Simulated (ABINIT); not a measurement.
**Zero-point renormalisation of the gap of MgO by perturbation theory**

How far do phonons shift the band edges of MgO, and how fast does the sum over wavevectors converge?

Program: ABINIT 10.8.3. Level of theory: DFT LDA, scalar-relativistic, plane waves, PseudoDojo norm-conserving pseudopotentials. Results are calculated unless marked as measured.

## Step 1: The starting structure

Symmetry: P-6m2, No. 187, hexagonal system. The conventional cell has a = 2.938 Å, b = 2.938 Å, c = 2.680 Å, α = 90.00°, β = 90.00°, γ = 120.00°. Nearest to Mg lie 6 O at 2.16 Å. O has 6 Mg at 2.16 Å nearest. Farther neighbours and most contacts between anions are not listed.

## Step 2: Relaxing the structure

Band edges move by tens of meV for each per cent of volume, so cell and ions are relaxed before anything is read from the bands.

relax.abi reads:

```
# relaxation
ionmov 2
optcell 2
ecutsm 0.5
dilatmx 1.08
ntime 40
tolmxf 2.0d-06
tolvrs 1.0d-14
prtwf 0
prtden 0
chksymtnons 0

# basis, mesh and filling
ecut 42.0
ngkpt 6 6 6
nshiftk 1
shiftk 0.0 0.0 0.0
istwfk *1
occopt 1
nband 8
nstep 100
diemac 9.0
prtebands 0
prtgsr 0

# cell and atoms
acell 3*1.0 Angstrom
rprim 
    2.9380209 0.0 0.0
    -1.46901045 2.54440074 0.0
    0.0 0.0 2.67968
ntypat 2
znucl 12 8
natom 2
typat 1 2
xred 
    0.0 0.0 0.0
    0.33333333 0.66666667 0.5
pp_dirpath "./pseudo"
pseudos "Mg.upf, O.upf"
```

On the command line:

```console
> OMP_NUM_THREADS=1 mpirun -n 4 abinit relax.abi > relax.log
```

Numbers of over 12 decimals in the logs are rounded to 6 here.

The log of the run:

```text
- input  file    -> relax.abi
- output file    -> relax.abo
- root for input  files -> relaxi
- root for output files -> relaxo

 Symmetries : space group P-6 m 2 (#187); Bravais hP (primitive hexag.)
================================================================================
 Values of the parameters that define the memory need of the present run
     intxc =       0    ionmov =       2      iscf =       7    lmnmax =       5
[...]
0.01389    0.02778    0.05556    0.00926
           xangst      9.6542894067E-27  5.5739065796E-27  0.0000000000E+00
[...]
xcart      1.8243962919E-26  1.0533156887E-26  0.0000000000E+00
                       1.9566780859E-16  3.1324060162E+00  2.4791429162E+00
             xred      4.4835213382E-27  2.2417606641E-27  0.0000000000E+00
                       3.3333333333E-01  6.6666666667E-01  5.0000000000E-01
            znucl       12.00000    8.00000

================================================================================
[key lines of the parts left out:]
pressure_GPa:  -2.3974E-04
Total energy (etotal) [Ha]= -7.58917230861769E+01
```

It took 18 s on 4 MPI ranks of Arm Neoverse V2, shared host; peak memory 0.07 GiB; 73 s of CPU time.

Step by step:

| step | energy less that of the first step (eV) | largest force (eV/Å) | volume (Å³) |
| --- | --- | --- | --- |
| 1 | 0.0000 | 0.0000 | 20.03 |
| 2 | -0.0265 | 0.0000 | 19.47 |
| 3 | -0.0397 | 0.0000 | 18.68 |
| 4 | -0.0399 | 0.0000 | 18.74 |
| 5 | -0.0399 | 0.0000 | 18.74 |
| 6 | -0.0399 | 0.0000 | 18.73 |
| 7 | -0.0399 | 0.0000 | 18.73 |

| conventional cell, symmetrised | before | after | change |
| --- | --- | --- | --- |
| a (Å) | 2.938 | 2.871 | -2.3 % |
| b (Å) | 2.938 | 2.871 | -2.3 % |
| c (Å) | 2.680 | 2.624 | -2.1 % |
| volume (Å³/atom) | 10.02 | 9.37 | -6.5 % |

The relaxed structure:

```xyz
2
Lattice="2.8710 0.0000 0.0000 -1.4355 2.4864 0.0000 0.0000 0.0000 2.6238" Properties=species:S:1:pos:R:3 pbc="T T T"
Mg    0.0000    0.0000    0.0000
O     0.0000    1.6576    1.3119
```

This step gave:

```
free energy     : -2065.1190 eV
volume per atom : 9.365 Å³
pressure        : -2.40e-4 GPa
```

The cell shrank by 6.5 % in volume.

## Step 3: Ground state

The ground state, with its potential written out for the Sternheimer part of the self-energy.

gs.abi reads:

```
# ground state
tolvrs 1.0d-16
prtden 1
prtwf 1

# basis, mesh and filling
ecut 42.0
ngkpt 8 8 8
nshiftk 1
shiftk 0.0 0.0 0.0
istwfk *1
occopt 1
nband 8
nstep 100
diemac 9.0
prtebands 0
prtgsr 0

# cell and atoms
acell 3*1.0 Angstrom
rprim 
    2.871043743 0.0 0.0
    -1.435521871 2.486396817 0.0
    0.0 0.0 2.623811868
ntypat 2
znucl 12 8
natom 2
typat 1 2
xred 
    0.0 0.0 0.0
    0.3333333333 0.6666666667 0.5
pp_dirpath "./pseudo"
pseudos "Mg.upf, O.upf"

prtpot 1
```

On the command line:

```console
> OMP_NUM_THREADS=1 mpirun -n 4 abinit gs.abi > gs.log
```

The log of the run:

```text
- input  file    -> gs.abi
- output file    -> gs.abo
- root for input  files -> gsi
- root for output files -> gso

 Symmetries : space group P-6 m 2 (#187); Bravais hP (primitive hexag.)
================================================================================
 Values of the parameters that define the memory need of the present run
     intxc =       0    ionmov =       0      iscf =       7    lmnmax =       5
     lnmax =       5     mgfft =      32  mpssoang =       3    mqgrid =    3001
[...]
0.02344    0.02344    0.00391    0.02344    0.02344    0.02344
                       [...]
           xangst      0.0000000000E+00  0.0000000000E+00  0.0000000000E+00
[...]
xcart      0.0000000000E+00  0.0000000000E+00  0.0000000000E+00
                       6.2990832133E-10  3.1324060163E+00  2.4791429182E+00
             xred      0.0000000000E+00  0.0000000000E+00  0.0000000000E+00
                       3.3333333333E-01  6.6666666667E-01  5.0000000000E-01
            znucl       12.00000    8.00000

================================================================================
[key lines of the parts left out:]
pressure_GPa:  -6.7503E-02
```

Wall time 5.2 s (4 MPI ranks); peak memory 0.07 GiB.

This step gave:

```
free energy : -2065.1202 eV
pressure    : -0.06750 GPa
```

The run ends at a pressure of -0.07 GPa.

## Step 4: Linear response on the coarse mesh

Phonons and first-order potentials on the 4×4×4 mesh, with the field response for the long-range dipole terms.

dfpt.abi reads:

```
ndtset 13

# common to the responses
getwfk_filepath "gso_WFK"
nqpt 1
kptopt 3
rfphon 1
rfatpol 1 2
rfdir 1 1 1
tolvrs 1.0d-08
prtpot 1
prtwf 0
prepgkk 0

# d/dk
qpt1 0.0 0.0 0.0
kptopt1 2
rfphon1 0
rfelfd1 2
iscf1 -3
tolvrs1 0.0
tolwfr1 1.0d-18
prtwf1 1
prtpot1 0

# zone centre: displacements and field
qpt2 0.0 0.0 0.0
kptopt2 2
rfelfd2 3
getddk2 1

# the other wavevectors
qpt3 0.25 0.0 0.0
qpt4 0.5 0.0 0.0
qpt5 0.25 0.25 0.0
qpt6 0.0 0.0 0.25
qpt7 0.25 0.0 0.25
qpt8 0.5 0.0 0.25
qpt9 0.25 0.25 0.25
qpt10 0.0 0.0 0.5
qpt11 0.25 0.0 0.5
qpt12 0.5 0.0 0.5
qpt13 0.25 0.25 0.5
getwfq_filepath3 "gso_WFK"
getwfq_filepath4 "gso_WFK"
getwfq_filepath5 "gso_WFK"
getwfq_filepath6 "gso_WFK"
getwfq_filepath7 "gso_WFK"
getwfq_filepath8 "gso_WFK"
getwfq_filepath9 "gso_WFK"
getwfq_filepath10 "gso_WFK"
getwfq_filepath11 "gso_WFK"
getwfq_filepath12 "gso_WFK"
getwfq_filepath13 "gso_WFK"

# basis, mesh and filling
ecut 42.0
ngkpt 8 8 8
nshiftk 1
shiftk 0.0 0.0 0.0
istwfk *1
occopt 1
nband 8
nstep 100
diemac 9.0
prtebands 0
prtgsr 0

# cell and atoms
acell 3*1.0 Angstrom
rprim 
    2.871043743 0.0 0.0
    -1.435521871 2.486396817 0.0
    0.0 0.0 2.623811868
ntypat 2
znucl 12 8
natom 2
typat 1 2
xred 
    0.0 0.0 0.0
    0.3333333333 0.6666666667 0.5
pp_dirpath "./pseudo"
pseudos "Mg.upf, O.upf"
```

On the command line:

```console
> OMP_NUM_THREADS=1 mpirun -n 4 abinit dfpt.abi > dfpt.log
```

The log of the run:

```text
- input  file    -> dfpt.abi
- output file    -> dfpt.abo
- root for input  files -> dfpti
- root for output files -> dfpto

 DATASET    1 : space group P-6 m 2 (#187); Bravais hP (primitive hexag.)
================================================================================
 Values of the parameters that define the memory need for DATASET  1 (RF).
     intxc =       0      iscf =      -3    lmnmax =       5     lnmax =       5
     mgfft =      32  mpssoang =       3    mqgrid =    3001     natom =       2
[...]
[...]
                       outvars : Printing only first  50 k-points.
           xangst      0.0000000000E+00  0.0000000000E+00  0.0000000000E+00
[...]
xcart      0.0000000000E+00  0.0000000000E+00  0.0000000000E+00
                       6.2990832133E-10  3.1324060163E+00  2.4791429182E+00
             xred      0.0000000000E+00  0.0000000000E+00  0.0000000000E+00
                       3.3333333333E-01  6.6666666667E-01  5.0000000000E-01
            znucl       12.00000    8.00000

================================================================================
```

Run time: 23 min. Hardware: 4 MPI ranks; peak memory 0.15 GiB.

ε∞:

```
3.36 0.00 0.00
0.00 3.36 0.00
0.00 0.00 3.43
```

The principal values of the ε∞ are 3.36, 3.36 and 3.43.

## Step 5: Bands for the sum, k-mesh 4×4×4

The sum over wavevectors needs wavefunctions at k + q, with a few empty bands.

nscf4_18.abi reads:

```
# bands on the mesh of the sum
iscf -2
getden_filepath "gso_DEN"
tolwfr 1.0d-16
nbdbuf 4
prtwf 1

# basis, mesh and filling
ecut 42.0
ngkpt 4 4 4
nshiftk 1
shiftk 0.0 0.0 0.0
istwfk *1
occopt 1
nband 22
nstep 100
diemac 9.0
prtebands 0
prtgsr 0

# cell and atoms
acell 3*1.0 Angstrom
rprim 
    2.871043743 0.0 0.0
    -1.435521871 2.486396817 0.0
    0.0 0.0 2.623811868
ntypat 2
znucl 12 8
natom 2
typat 1 2
xred 
    0.0 0.0 0.0
    0.3333333333 0.6666666667 0.5
pp_dirpath "./pseudo"
pseudos "Mg.upf, O.upf"
```

On the command line:

```console
> OMP_NUM_THREADS=1 mpirun -n 4 abinit nscf4_18.abi > nscf4_18.log
```

The log of the run:

```text
- input  file    -> nscf4_18.abi
- output file    -> nscf4_18.abo
- root for input  files -> nscf4_18i
- root for output files -> nscf4_18o

 Symmetries : space group P-6 m 2 (#187); Bravais hP (primitive hexag.)
================================================================================
 Values of the parameters that define the memory need of the present run
     intxc =       0    ionmov =       0      iscf =      -2    lmnmax =       5
     lnmax =       5     mgfft =      32  mpssoang =       3    mqgrid =    3001
[...]
wtk        0.01563    0.09375    0.04688    0.09375    0.03125    0.18750
                         0.09375    0.18750    0.01563    0.09375    0.04688    0.09375
           xangst      0.0000000000E+00  0.0000000000E+00  0.0000000000E+00
[...]
xcart      0.0000000000E+00  0.0000000000E+00  0.0000000000E+00
                       6.2990832133E-10  3.1324060163E+00  2.4791429182E+00
             xred      0.0000000000E+00  0.0000000000E+00  0.0000000000E+00
                       3.3333333333E-01  6.6666666667E-01  5.0000000000E-01
            znucl       12.00000    8.00000

================================================================================
```

It took 2.5 s on 4 MPI ranks; peak memory 0.06 GiB; 9.7 s of CPU time.

This step gave:

```
gap on the mesh of this run : 3.554 eV
```

## Step 6: Self-energy, k-mesh 4×4×4, fine mesh 4×4×4

The Fan–Migdal and Debye–Waller terms at the band edges. High empty bands enter by the Sternheimer equation, and the divergence of polar coupling at the zone centre is integrated analytically.

eph_q4.abi reads:

```
# electron-phonon self-energy
optdriver 7
eph_task 4
getddb_filepath "merged_DDB"
getdvdb_filepath "merged_DVDB"
getwfk_filepath "nscf4_18o_WFK"
getpot_filepath "gso_POT"
ddb_ngqpt 4 4 4
eph_ngqpt_fine 4 4 4
eph_stern 1
eph_intmeth 1
zcut 0.01 eV
tmesh 0.0 100.0 9
gw_qprange 0
symsigma 1
eph_frohl_ntheta 12
nfreqsp 241
freqspmax 2.4 eV
prtphdos 0
mixprec 1
boxcutmin 1.1
tolwfr 1.0d-14

# basis, mesh and filling
ecut 42.0
ngkpt 4 4 4
nshiftk 1
shiftk 0.0 0.0 0.0
istwfk *1
occopt 1
nband 18
nstep 100
diemac 9.0
prtebands 0
prtgsr 0

# cell and atoms
acell 3*1.0 Angstrom
rprim 
    2.871043743 0.0 0.0
    -1.435521871 2.486396817 0.0
    0.0 0.0 2.623811868
ntypat 2
znucl 12 8
natom 2
typat 1 2
xred 
    0.0 0.0 0.0
    0.3333333333 0.6666666667 0.5
pp_dirpath "./pseudo"
pseudos "Mg.upf, O.upf"
```

mrgddb.in reads:

```
merged_DDB
merged
12
dfpto_DS2_DDB
dfpto_DS3_DDB
dfpto_DS4_DDB
dfpto_DS5_DDB
dfpto_DS6_DDB
dfpto_DS7_DDB
dfpto_DS8_DDB
dfpto_DS9_DDB
dfpto_DS10_DDB
dfpto_DS11_DDB
dfpto_DS12_DDB
dfpto_DS13_DDB
```

mrgdv.in reads:

```
merged_DVDB
merged
60
dfpto_DS2_POT1
dfpto_DS2_POT3
dfpto_DS2_POT4
dfpto_DS2_POT6
dfpto_DS3_POT1
dfpto_DS3_POT2
dfpto_DS3_POT3
dfpto_DS3_POT4
dfpto_DS3_POT5
dfpto_DS3_POT6
dfpto_DS4_POT1
dfpto_DS4_POT2
dfpto_DS4_POT3
dfpto_DS4_POT4
dfpto_DS4_POT5
dfpto_DS4_POT6
dfpto_DS5_POT1
dfpto_DS5_POT3
dfpto_DS5_POT4
dfpto_DS5_POT6
dfpto_DS6_POT1
dfpto_DS6_POT3
dfpto_DS6_POT4
dfpto_DS6_POT6
dfpto_DS7_POT1
dfpto_DS7_POT2
dfpto_DS7_POT3
dfpto_DS7_POT4
dfpto_DS7_POT5
dfpto_DS7_POT6
dfpto_DS8_POT1
dfpto_DS8_POT2
dfpto_DS8_POT3
dfpto_DS8_POT4
dfpto_DS8_POT5
dfpto_DS8_POT6
dfpto_DS9_POT1
dfpto_DS9_POT3
dfpto_DS9_POT4
dfpto_DS9_POT6
dfpto_DS10_POT1
dfpto_DS10_POT3
dfpto_DS10_POT4
dfpto_DS10_POT6
dfpto_DS11_POT1
dfpto_DS11_POT2
dfpto_DS11_POT3
dfpto_DS11_POT4
dfpto_DS11_POT5
dfpto_DS11_POT6
dfpto_DS12_POT1
dfpto_DS12_POT2
dfpto_DS12_POT3
dfpto_DS12_POT4
dfpto_DS12_POT5
dfpto_DS12_POT6
dfpto_DS13_POT1
dfpto_DS13_POT3
dfpto_DS13_POT4
dfpto_DS13_POT6
```

On the command line:

```console
> OMP_NUM_THREADS=1 mpirun -n 4 abinit eph_q4.abi > eph_q4.log
```

The log of the run:

```text
- input  file    -> eph_q4.abi
- output file    -> eph_q4.abo
- root for input  files -> eph_q4i
- root for output files -> eph_q4o

 Symmetries : space group P-6 m 2 (#187); Bravais hP (primitive hexag.)
================================================================================
 Values of the parameters that define the memory need of the present run
     intxc =       0    ionmov =       0      iscf =       7    lmnmax =       5
     lnmax =       5     mgfft =      18  mpssoang =       3    mqgrid =    3001
[...]
tolwfr      1.00000000E-14
            tmesh      0.00000000E+00  1.00000000E+02  9.00000000E+00
            typat      1  2
           xangst      0.0000000000E+00  0.0000000000E+00  0.0000000000E+00
[...]
xcart      0.0000000000E+00  0.0000000000E+00  0.0000000000E+00
                       6.2990832133E-10  3.1324060163E+00  2.4791429182E+00
             xred      0.0000000000E+00  0.0000000000E+00  0.0000000000E+00
                       3.3333333333E-01  6.6666666667E-01  5.0000000000E-01
             zcut      3.67493222E-04 Hartree
            znucl       12.00000    8.00000

================================================================================
```

Wall time 4.3 s (4 MPI ranks); peak memory 0.08 GiB.

Bands 1 to 8 are filled; E_QP and Z are left blank where the level sits near a pole and the linearised equation fails. Self energy, by row:

| T (K) | k1 | k2 | k3 | band | E_KS (eV) | E_QP (eV) | E_QP - E_KS (eV) | Re Sigma(E_KS) (eV) | Im Sigma(E_KS) (eV) | Z | Fan-Migdal (eV) | Debye-Waller (eV) |
| --- | --- | --- | --- | --- | --- | --- | --- | --- | --- | --- | --- | --- |
| 0 | 0.25 | 0.25 | 0 | 8 | 4.915 | - | - | 0.726 | -0.05 | - | -4.989 | 5.715 |
| 0 | 0.25 | 0.25 | 0 | 9 | 12.95 | - | - | -0.457 | -0.045 | - | -3.749 | 3.292 |
| 300 | 0.25 | 0.25 | 0 | 8 | 4.915 | - | - | 0.712 | -0.067 | - | -14.52 | 15.23 |
| 300 | 0.25 | 0.25 | 0 | 9 | 12.95 | - | - | -0.435 | -0.055 | - | -7.865 | 7.43 |
| 600 | 0.25 | 0.25 | 0 | 8 | 4.915 | - | - | 0.728 | -0.112 | - | -27.75 | 28.48 |
| 600 | 0.25 | 0.25 | 0 | 9 | 12.95 | - | - | -0.356 | -0.084 | - | -14.05 | 13.7 |
| 0 | 0 | 0 | 0 | 8 | 4.539 | - | - | 0.135 | -0.022 | - | -5.475 | 5.61 |
| 0 | 0 | 0 | 0 | 9 | 8.469 | 8.043 | -0.426 | -0.435 | 0 | 0.978 | -0.412 | -0.023 |
| 300 | 0 | 0 | 0 | 8 | 4.539 | - | - | 0.038 | -0.036 | - | -14.95 | 14.98 |
| 300 | 0 | 0 | 0 | 9 | 8.469 | 8.029 | -0.44 | -0.461 | 0 | 0.954 | -0.388 | -0.073 |
| 600 | 0 | 0 | 0 | 8 | 4.539 | - | - | -0.133 | -0.057 | - | -28.16 | 28.03 |
| 600 | 0 | 0 | 0 | 9 | 8.469 | 7.987 | -0.482 | -0.524 | -0.001 | 0.92 | -0.377 | -0.147 |

Non-adiabatic Allen-Heine-Cardona theory, fixed cell. Table of shift of the fundamental gap, on the mass shell by temperature:

| temperature (K) | shift of the fundamental gap, on the mass shell (meV) |
| --- | --- |
| 0 | -1161 |
| 100 | -1158 |
| 200 | -1159 |
| 300 | -1173 |
| 400 | -1195 |
| 500 | -1222 |
| 600 | -1252 |
| 700 | -1283 |
| 800 | -1315 |

## Step 7: Self-energy, k-mesh 8×8×8, fine mesh 8×8×8

A denser mesh for the sum, with the potentials interpolated from the coarse one.

eph_q8.abi, as its differences from eph_q4.abi of step 6:

```diff
@@ -5,6 +5,6 @@
 getdvdb_filepath "merged_DVDB"
-getwfk_filepath "nscf4_18o_WFK"
+getwfk_filepath "nscf8_18o_WFK"
 getpot_filepath "gso_POT"
 ddb_ngqpt 4 4 4
-eph_ngqpt_fine 4 4 4
+eph_ngqpt_fine 8 8 8
 eph_stern 1
@@ -25,3 +25,3 @@
 ecut 42.0
-ngkpt 4 4 4
+ngkpt 8 8 8
 nshiftk 1
```

On the command line:

```console
> OMP_NUM_THREADS=1 mpirun -n 4 abinit eph_q8.abi > eph_q8.log
```

The log of the run:

```text
- input  file    -> eph_q8.abi
- output file    -> eph_q8.abo
- root for input  files -> eph_q8i
- root for output files -> eph_q8o

 Symmetries : space group P-6 m 2 (#187); Bravais hP (primitive hexag.)
================================================================================
 Values of the parameters that define the memory need of the present run
     intxc =       0    ionmov =       0      iscf =       7    lmnmax =       5
     lnmax =       5     mgfft =      18  mpssoang =       3    mqgrid =    3001
[...]
tolwfr      1.00000000E-14
            tmesh      0.00000000E+00  1.00000000E+02  9.00000000E+00
            typat      1  2
           xangst      0.0000000000E+00  0.0000000000E+00  0.0000000000E+00
[...]
xcart      0.0000000000E+00  0.0000000000E+00  0.0000000000E+00
                       6.2990832133E-10  3.1324060163E+00  2.4791429182E+00
             xred      0.0000000000E+00  0.0000000000E+00  0.0000000000E+00
                       3.3333333333E-01  6.6666666667E-01  5.0000000000E-01
             zcut      3.67493222E-04 Hartree
            znucl       12.00000    8.00000

================================================================================
```

It took 8.8 s on 4 MPI ranks; peak memory 0.09 GiB.

Bands 1 to 8 are filled; E_QP and Z are left blank where the level sits near a pole and the linearised equation fails. Self energy, by row:

| T (K) | k1 | k2 | k3 | band | E_KS (eV) | E_QP (eV) | E_QP - E_KS (eV) | Re Sigma(E_KS) (eV) | Im Sigma(E_KS) (eV) | Z | Fan-Migdal (eV) | Debye-Waller (eV) |
| --- | --- | --- | --- | --- | --- | --- | --- | --- | --- | --- | --- | --- |
| 0 | 0.375 | 0.25 | 0 | 8 | 4.957 | - | - | 0.437 | -0.02 | - | -5.045 | 5.482 |
| 0 | 0.375 | 0.25 | 0 | 9 | 13.43 | - | - | -0.004 | -0.031 | - | -3.518 | 3.514 |
| 300 | 0.375 | 0.25 | 0 | 8 | 4.957 | - | - | 0.44 | -0.049 | - | -14.75 | 15.19 |
| 300 | 0.375 | 0.25 | 0 | 9 | 13.43 | - | - | 0.016 | -0.035 | - | -8.127 | 8.143 |
| 600 | 0.375 | 0.25 | 0 | 8 | 4.957 | - | - | 0.467 | -0.127 | - | -27.91 | 28.38 |
| 600 | 0.375 | 0.25 | 0 | 9 | 13.43 | - | - | 0.105 | -0.048 | - | -14.9 | 15.01 |
| 0 | 0 | 0 | 0 | 8 | 4.539 | - | - | 0.45 | -0.118 | - | -4.925 | 5.375 |
| 0 | 0 | 0 | 0 | 9 | 8.469 | 8.206 | -0.263 | -0.273 | 0 | 0.963 | -0.246 | -0.027 |
| 300 | 0 | 0 | 0 | 8 | 4.539 | - | - | 0.469 | -0.13 | - | -14.49 | 14.96 |
| 300 | 0 | 0 | 0 | 9 | 8.469 | 8.186 | -0.283 | -0.302 | -0.001 | 0.937 | -0.2 | -0.102 |
| 600 | 0 | 0 | 0 | 8 | 4.539 | - | - | 0.534 | -0.167 | - | -27.43 | 27.96 |
| 600 | 0 | 0 | 0 | 9 | 8.469 | 8.132 | -0.336 | -0.375 | -0.001 | 0.896 | -0.17 | -0.205 |

Non-adiabatic Allen-Heine-Cardona theory, fixed cell. Table of shift of the fundamental gap, on the mass shell by temperature:

| temperature (K) | shift of the fundamental gap, on the mass shell (meV) |
| --- | --- |
| 0 | -710 |
| 100 | -709 |
| 200 | -719 |
| 300 | -742 |
| 400 | -772 |
| 500 | -806 |
| 600 | -842 |
| 700 | -881 |
| 800 | -919 |

On the mass shell the zero-point shift moves by +451 meV from the mesh before. The band edge has moved to another point of the mesh, so part of the change comes from another state.

(Continued in part 2 of 2.)

[Launcher and loader lines and one remark on files are left out of these logs.]

[Logs are printed without paths, hosts, clocks, repeated set-up lines and the standing remarks that a program may print on its own settings, such as how far it seeks lower states.]

[Hosts, paths, dates, database ids (printed as entryN), source tags and the programs' standing remarks are cut or masked in the printed files.]
